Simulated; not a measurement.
A series of runs on GaN (F-43m).

```
Ga N
1.0
     0.00000    2.25350    2.25350
     2.25350    0.00000    2.25350
     2.25350    2.25350    0.00000
Ga N
1 1
Cartesian
  0.0000 0.0000 0.0000
  3.3803 3.3803 3.3803
```

The cell and positions are those that the Materials Project relaxed with its own functionals (PBE, PBE+U or r2SCAN), kept fixed. This is not the form that GaN usually takes at ambient conditions.

Gaps on one mesh (8×8×8 mesh, 95 empty bands, screening to 150 eV, PAW set soft_1 files) as the start is changed. Program: an electronic-structure code.

| run | exact-exchange fraction | start gap (eV) | G0W0 gap (eV) |
| --- | --- | --- | --- |
| PBE | 0 | 1.718 | 2.842 |
| PBE with 10 % screened exact exchange | 0.1 | 2.196 | 3.086 |
| PBE with 20 % screened exact exchange | 0.2 | 2.698 | 3.320 |
| PBE with 60 % screened exact exchange | 0.6 | 4.894 | 4.198 |
| PBE with 90 % screened exact exchange | 0.9 | 6.690 | 4.802 |

Q: Fit the last column against the exact-exchange fraction by a straight line and predict the withheld run, PBE with 75 % screened exact exchange (exact-exchange fraction = 0.75). How good is the prediction?

Least squares: the means are x = 0.36 and y = 3.649 eV; Σ(x − x̄)(y − ȳ) = 1.244 and Σ(x − x̄)² = 0.572, so the slope is 2.175.

G0W0: 2.866 +2.1747 x eV, with an r.m.s. residual of 0.021 eV. It predicts 4.497 eV; the run gave 4.505 eV, a miss of +0.008 eV, 0 % of the range of the series. The prediction is good.

The start's gap rises by 5.54 eV per unit and the G0W0 gap by 2.17 eV, 39 % of it: G0W0 removes part of the dependence on its start, not all.

Limits: not at the basis limit; no spin-orbit coupling.

Wall times in the study that this comes from, which may hold more runs than are used here (G0W0, GaN, 2 atoms, k-mesh 8×8×8, cutoff 420 eV, 95 empty bands, screening cutoff 150 eV, contour deformation), all on 1 × NVIDIA H100 80GB HBM3 (shared by up to 3 runs) with 4 threads of AMD EPYC 7R13 (Zen 3), shared host:

| level | runs | wall time |
| --- | --- | --- |
| PBE | 1 | 18 s |
| screened hybrid | 5 | 20 to 28 s each |

[Paths, hosts, dates, memory and timing lines, banners, echoed tables and standing remarks are left out of the program output.]

[Logs are printed without paths, hosts, clocks, repeated set-up lines and the standing remarks that a program may print on its own settings, such as how far it seeks lower states.]

[Runs of the session that timed out or met a known fault of the program may be left out.]

[Cells called generated may have been cut or substituted from an entry of the Crystallography Open Database or the Materials Project.]

[Hosts, paths, dates, database ids (printed as entryN), source tags and the programs' standing remarks are cut or masked in the printed files.]
